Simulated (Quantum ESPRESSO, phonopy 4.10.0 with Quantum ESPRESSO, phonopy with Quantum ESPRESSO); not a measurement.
# KCl (Pm-3m): linear response and finite displacements, part 4 of 4

Wanted: force constants of KCl (Pm-3m) by two methods.

Quantum ESPRESSO 7.5; DFT LDA, scalar-relativistic, plane waves, PseudoDojo norm-conserving pseudopotentials.

So far. Step 9 (Modes with the sum rule): The rule moves no optical mode by more than 0.1 cm⁻¹. Step 12 (Modes along a direction of q (1 0 0)): The field moves one mode, from 136 to 214 cm⁻¹; the others stay. The relaxed cell has a = 3.635 Å (conventional setting).

### Step 16. From forces to phonons

Forces over shifts give the constants, and symmetry fills in the rest; only wavevectors that fit the supercell are exact.

This step: DFT LDA, scalar-relativistic, plane waves, PseudoDojo norm-conserving pseudopotentials (phonopy 4.10.0 with Quantum ESPRESSO 7.5).

File phonons.py:

```python
import numpy as np
from ase.io import read
from phonopy import Phonopy
from phonopy.structure.atoms import PhonopyAtoms

cell = PhonopyAtoms(symbols=['K', 'Cl'],
                    cell=[[3.63537785, 0.0, 0.0], [0.0, 3.63537785, 0.0], [0.0, 0.0, 3.63537785]],
                    scaled_positions=[[0.0, 0.0, 0.0], [0.5, 0.5, 0.5]])
ph = Phonopy(cell, supercell_matrix=np.diag([2, 2, 2]), primitive_matrix=np.eye(3))
ph.generate_displacements(distance=0.01)
n = len(ph.supercells_with_displacements)
print('displaced supercells:', n, 'of', len(ph.supercell), 'atoms')
forces = np.array([read(f'disp-{i + 1:03d}.out', format='espresso-out').get_forces() for i in range(n)])
ph.forces = forces - forces.mean(axis=1, keepdims=True)
ph.produce_force_constants()
ph.symmetrize_force_constants()
ph.run_mesh([2, 2, 2], is_gamma_center=True)
m = ph.get_mesh_dict()
for q, w, f in zip(m['qpoints'], m['weights'], m['frequencies']):
    print('q', np.round(q, 4), 'weight', w, 'THz', np.round(f, 3))
ph.run_mesh([15, 15, 15], is_gamma_center=True)
ph.run_thermal_properties(temperatures=[100, 300, 600, 900], cutoff_frequency=0.05)
for t, F, S, C in zip(*ph.thermal_properties.thermal_properties):
    print(f'T {t:.0f} K  F {F:.3f} kJ/mol  S {S:.3f} J/K/mol  Cv {C:.3f} J/K/mol')
```

Run with:

```
python phonons.py
```

What it wrote:

```text
<dir> DeprecationWarning: get_mesh_dict() is deprecated. Use the mesh property to access the Mesh result object; its qpoints, weights, frequencies, eigenvectors, and group_velocities attributes replace the dict keys.
  m = ph.get_mesh_dict()
displaced supercells: 2 of 16 atoms
q [0. 0. 0.] weight 1 THz [-0.     0.     0.     4.085  4.085  4.085]
q [-0.5  0.   0. ] weight 3 THz [2.611 2.611 2.891 2.891 5.151 5.313]
q [-0.5 -0.5  0. ] weight 3 THz [2.405 2.55  3.486 3.486 5.077 5.077]
q [-0.5 -0.5 -0.5] weight 1 THz [3.853 3.853 3.853 4.595 4.595 4.595]
T 100 K  F 3.225 kJ/mol  S 30.330 J/K/mol  Cv 38.652 J/K/mol
T 300 K  F -8.504 kJ/mol  S 79.717 J/K/mol  Cv 48.410 J/K/mol
T 600 K  F -38.088 kJ/mol  S 113.735 J/K/mol  Cv 49.506 J/K/mol
T 900 K  F -75.428 kJ/mol  S 133.856 J/K/mol  Cv 49.713 J/K/mol
```

This step gave:

```
mean frequency                                                     : 122.7 cm⁻¹
Debye temperature (second moment)                                  : 237 K
logarithmic mean frequency                                         : 116.8 cm⁻¹
lowest mode on the q mesh (acoustic ones at the zone centre apart) : 80.22 cm⁻¹
vibrational entropy at 300 K                                       : 39.79 J/(mol atoms K)
```

No LO-TO term; unit eigenvectors of the mass-weighted matrix. The modes at Γ (shares of kinetic energy by element, %):

| mode | frequency (cm⁻¹) | symmetry | K % | Cl % |
| --- | --- | --- | --- | --- |
| 1 | 0.0 | T1u | 52 | 48 |
| 2 | 0.0 | T1u | 52 | 48 |
| 3 | 0.0 | T1u | 52 | 48 |
| 4 | 136.3 | T1u | 48 | 52 |
| 5 | 136.3 | T1u | 48 | 52 |
| 6 | 136.3 | T1u | 48 | 52 |

Frequencies (cm⁻¹) at each irreducible wavevector; negative means imaginary. Frequencies by wavevector:

| q (fractions) | star | mode 1 | mode 2 | mode 3 | mode 4 | mode 5 | mode 6 |
| --- | --- | --- | --- | --- | --- | --- | --- |
| 0 0 0 | 1 | 0 | 0 | 0 | 136.3 | 136.3 | 136.3 |
| -0.5 0 0 | 3 | 87.09 | 87.09 | 96.44 | 96.44 | 171.8 | 177.2 |
| -0.5 -0.5 0 | 3 | 80.22 | 85.07 | 116.3 | 116.3 | 169.4 | 169.4 |
| -0.5 -0.5 -0.5 | 1 | 128.5 | 128.5 | 128.5 | 153.3 | 153.3 | 153.3 |

Phonopy, LO-TO term from ph.x's tensors. The phonon branches at the labelled points (cm⁻¹):

| point | branch 1 | branch 2 | branch 3 | branch 4 | branch 5 | branch 6 |
| --- | --- | --- | --- | --- | --- | --- |
| Γ | 0 | 0 | 0 | 136 | 136 | 214 |
| halfway | 48 | 48 | 102 | 124 | 124 | 207 |
| X | 87 | 87 | 96 | 96 | 172 | 177 |
| halfway | 84 | 91 | 110 | 124 | 159 | 169 |
| M | 80 | 85 | 116 | 116 | 169 | 169 |
| halfway | 60 | 82 | 114 | 122 | 154 | 175 |
| Γ | 0 | 0 | 0 | 136 | 136 | 214 |
| halfway | 90 | 90 | 130 | 143 | 143 | 153 |
| R | 128 | 128 | 128 | 153 | 153 | 153 |
| halfway | 107 | 108 | 119 | 124 | 152 | 164 |
| X | 87 | 87 | 96 | 96 | 172 | 177 |
| jump to R | 128 | 128 | 128 | 153 | 153 | 153 |
| halfway | 107 | 120 | 120 | 124 | 163 | 163 |
| M | 80 | 85 | 116 | 116 | 169 | 169 |

The phonon branches as a text plot (rows in cm⁻¹):

```
    210 |****                   *****
    201 |    *                 *
    192 |     *               *      *
    183 |      *             *        *
    174 |       ****                                   ***
    165 |      * ** *********          *           *****    *****
    156 |          **     ***           * *************   **
    147 |     *              **         ******  **         *
    138 |**               ***  *********          *
    129 |  *        *    *    ***       ***   ***  *      ***
    121 |   **     * ****    *         *   ***  ******     ******
    112 |     *   * **  ***               *       *** *     **
    103 |   *  * * *       ***        *  *          ****      *
     94 |       *****     * *           *             ****    **
     85 |      ***********    *                         **     **
     76 |              *****         * *
     67 |  *  *             ** *      *
     58 |    *                *     *
     49 |   *                *  *    *
     40 | *                   **
     31 |  *                   **  **
     22 |*                      **
     13 | *                      * *
      4 |*                        *
         Γ      X      M          Γ            R        X|R     M
```

The phonon density of states has structure finer than the step of the table below, so its rows give means over 5 cm⁻¹, whole bins alone (the curve runs from -10 to 230 cm⁻¹). Peaks (cm⁻¹: height): Cl 120.0: 0.0366, 165.3: 0.0508; K 85.2: 0.0360, 101.8: 0.0323, 121.5: 0.0457, 157.8: 0.0218.

Phonopy on the run's constants, 15x15x15 mesh, Gaussian sigma 2.0 cm-1. Phonon density of states against wavenumber; means over each step; values in 1/cm⁻¹/cell:

| wavenumber (cm⁻¹) | Cl | K |
| --- | --- | --- |
| -5 | 9.0e-6 | 9.0e-6 |
| 0 | 6.5e-5 | 6.8e-5 |
| 5 | 1.3e-5 | 1.3e-5 |
| 10 | 1.5e-4 | 1.7e-4 |
| 15 | 3.2e-4 | 3.6e-4 |
| 20 | 3.1e-4 | 3.5e-4 |
| 25 | 0.00103 | 0.00116 |
| 30 | 0.00110 | 0.00124 |
| 35 | 0.00206 | 0.00235 |
| 40 | 0.00227 | 0.00264 |
| 45 | 0.00301 | 0.00354 |
| 50 | 0.00345 | 0.00416 |
| 55 | 0.00497 | 0.00617 |
| 60 | 0.00581 | 0.00731 |
| 65 | 0.00778 | 0.0105 |
| 70 | 0.00789 | 0.0112 |
| 75 | 0.0108 | 0.0180 |
| 80 | 0.0103 | 0.0239 |
| 85 | 0.0133 | 0.0324 |
| 90 | 0.0159 | 0.0272 |
| 95 | 0.0199 | 0.0272 |
| 100 | 0.0240 | 0.0291 |
| 105 | 0.0251 | 0.0295 |
| 110 | 0.0276 | 0.0378 |
| 115 | 0.0319 | 0.0401 |
| 120 | 0.0343 | 0.0440 |
| 125 | 0.0301 | 0.0378 |
| 130 | 0.0306 | 0.0311 |
| 135 | 0.0233 | 0.0300 |
| 140 | 0.0194 | 0.0160 |
| 145 | 0.0173 | 0.0115 |
| 150 | 0.0277 | 0.0187 |
| 155 | 0.0367 | 0.0195 |
| 160 | 0.0420 | 0.0199 |
| 165 | 0.0478 | 0.0172 |
| 170 | 0.0272 | 0.00853 |
| 175 | 0.0121 | 0.00509 |
| 180 | 0.00907 | 0.00525 |
| 185 | 0.00583 | 0.00409 |
| 190 | 0.00526 | 0.00406 |
| 195 | 0.00428 | 0.00353 |
| 200 | 0.00328 | 0.00280 |
| 205 | 0.00269 | 0.00236 |
| 210 | 0.00164 | 0.00146 |
| 215 | 4.0e-4 | 3.6e-4 |
| 220 | 1.1e-5 | 1.1e-5 |
| 225 | 0 | 0 |

Harmonic thermodynamic functions per atom, summed over the density of states scaled to three modes an atom; melting is ignored. Thermodynamic functions:

| T (K) | F_vib (meV/atom) | S (J/mol-atom/K) | C_V (J/mol-atom/K) |
| --- | --- | --- | --- |
| 0 | 22.81 | 0 | 0 |
| 50 | 22.12 | 4.729 | 10.27 |
| 100 | 16.92 | 15.17 | 19.2 |
| 200 | -7.21 | 30.14 | 23.28 |
| 300 | -43.76 | 39.79 | 24.18 |
| 400 | -88.79 | 46.8 | 24.51 |
| 500 | -140.2 | 52.29 | 24.67 |
| 600 | -196.8 | 56.79 | 24.75 |
| 700 | -257.7 | 60.61 | 24.8 |
| 800 | -322.3 | 63.93 | 24.84 |
| 900 | -390.1 | 66.85 | 24.86 |
| 1000 | -460.8 | 69.47 | 24.87 |

The path and the densities of states were interpolated afterwards from the same force constants, with ph.x's ε∞ and Born charges for the LO-TO term.

### Step 17. Side by side: QE ph.x and QE displaced cells

Numbers from this step:

| Quantity | Value |
| --- | --- |
| root-mean-square difference | 0.13 cm⁻¹ |
| largest difference | 0.58 cm⁻¹ |
| root-mean-square difference on the path | 0.1 cm⁻¹ |
| largest difference on the path | 0.6 cm⁻¹ |

The 12 of 21 modes that differ most. Frequencies side by side:

| q (reciprocal lattice) | mode | QE ph.x (cm⁻¹) | QE displaced cells (cm⁻¹) |
| --- | --- | --- | --- |
| 0 0 -0.5 | 1 | 87.11 | 87.09 |
| 0 0 -0.5 | 2 | 87.11 | 87.09 |
| 0 0 -0.5 | 3 | 96.47 | 96.44 |
| 0 0 -0.5 | 4 | 96.47 | 96.44 |
| 0 0 -0.5 | 5 | 171.9 | 171.8 |
| 0 0 -0.5 | 6 | 177.8 | 177.2 |
| 0 -0.5 -0.5 | 1 | 80.24 | 80.22 |
| 0 -0.5 -0.5 | 2 | 85.03 | 85.07 |
| 0 -0.5 -0.5 | 3 | 116.2 | 116.3 |
| 0 -0.5 -0.5 | 4 | 116.2 | 116.3 |
| 0 -0.5 -0.5 | 5 | 169.3 | 169.4 |
| 0 -0.5 -0.5 | 6 | 169.3 | 169.4 |

The two runs side by side. Further quantities:

| quantity | QE ph.x | QE displaced cells |
| --- | --- | --- |
| CPU time (s, shared host) | 830 | 630 |

The interpolated bands of the two lie on top of each other.

At the solved wavevectors the largest difference (acoustic modes at Γ apart) is 0.3 % of the highest mode.

### Step 18. Outcome

```
space group after relaxation                                       : Pm-3m
volume per atom                                                    : 24.0 Å³
gap on the k-mesh                                                  : 5.13 eV
highest optical zone-centre mode (no LO-TO term)                   : 136.3 cm⁻¹
highest mode moved by the LO-TO term                               : 214.3 cm⁻¹
mean high-frequency dielectric constant                            : 2.84
largest Born charge in size (third of the trace)                   : 1.19 e
mean static dielectric constant                                    : 7.01
q mesh                                                             : 2×2×2
lowest mode on the q mesh (acoustic ones at the zone centre apart) : 80.2 cm⁻¹
zero-point energy per atom                                         : 22.8 meV
heat capacity at 300 K                                             : 24.2 J/(mol atoms K)
vibrational entropy at 300 K                                       : 39.7 J/(mol atoms K)
imaginary modes on the q mesh                                      : none
```

In words: QE ph.x and QE displaced cells agree to 0.58 cm⁻¹ (0.3 % of the highest mode compared) on all solved modes but the acoustic ones at Γ, without the LO-TO term. KCl (Pm-3m) is dynamically stable on the 2×2×2 mesh; its spectrum reaches 214 cm⁻¹. At the LDA level the optical modes of KCl (Pm-3m) at the zone centre (no LO-TO term) lie at 136 cm⁻¹. Along the directions run, the highest mode that the macroscopic field moves lies at 214 cm⁻¹. Lattice motion raises the mean dielectric constant from 2.835 to 7.014. The Born charge of Cl is -1.189 e against a formal charge of -1, somewhat above it. The Lyddane-Sachs-Teller relation holds: (ωLO/ωTO)² is 2.47 and ε₀/ε∞ is 2.47. These are harmonic frequencies at zero temperature: anharmonic shifts and linewidths and thermal expansion are left out. The q mesh stands for a supercell only 7.3 Å across, so branches between the solved wavevectors are rough. The structure comes from a database and need not be the phase that is stable at ambient conditions.

Wall times in the study that this comes from, which may hold more runs than are used here (LDA, KCl, cutoff 72 Ry), on shared hosts:

| program | run | atoms | k-mesh | q-mesh | supercell | hardware | runs | wall time |
| --- | --- | --- | --- | --- | --- | --- | --- | --- |
| Quantum ESPRESSO's pw.x | SCF | 2 | 6×6×6 | – | – | 2 MPI ranks of Arm Neoverse V2 | 2 | 5.6 to 6.4 s each |
| Quantum ESPRESSO's pw.x | cell relaxation | 2 | 6×6×6 | – | – | 2 MPI ranks of Arm Neoverse V2 | 1 | 41 s |
| Quantum ESPRESSO's ph.x | phonons by linear response | 2 | 6×6×6 | 2×2×2 | – | 2 MPI ranks of Arm Neoverse V2 | 1 | 7.7 min |
| Quantum ESPRESSO's q2r.x | real-space force constants | 2 | 6×6×6 | 2×2×2 | – | 1 thread of Arm Neoverse V2 | 1 | 0.48 s |
| Quantum ESPRESSO's matdyn.x | phonon dispersion | 2 | 6×6×6 | 2×2×2 | – | 1 thread of Arm Neoverse V2 | 3 | 0.51 to 0.52 s each |
| Quantum ESPRESSO's matdyn.x | phonon density of states | 2 | 6×6×6 | 2×2×2 | – | 1 thread of Arm Neoverse V2 | 1 | 1.2 s |
| Quantum ESPRESSO's dynmat.x | zone-centre modes, IR and Raman | 2 | 6×6×6 | – | – | 1 thread of Arm Neoverse V2 | 3 | 0.47 to 0.5 s each |
| Quantum ESPRESSO's pw.x | SCF | 16 in the unit cell | 3×3×3 | – | 2×2×2 | 1 thread of Arm Neoverse V2 | 2 | 6.5 to 6.8 min each |

Each time is that of one step. Some steps read the files of earlier runs, which need not all be listed here.

[Host names and launcher messages were left out of these logs when they were recorded.]

[Logs are printed without paths, hosts, clocks, repeated set-up lines and the standing remarks that a program may print on its own settings, such as how far it seeks lower states.]

[Hosts, paths, dates, database ids (printed as entryN), source tags and the programs' standing remarks are cut or masked in the printed files.]
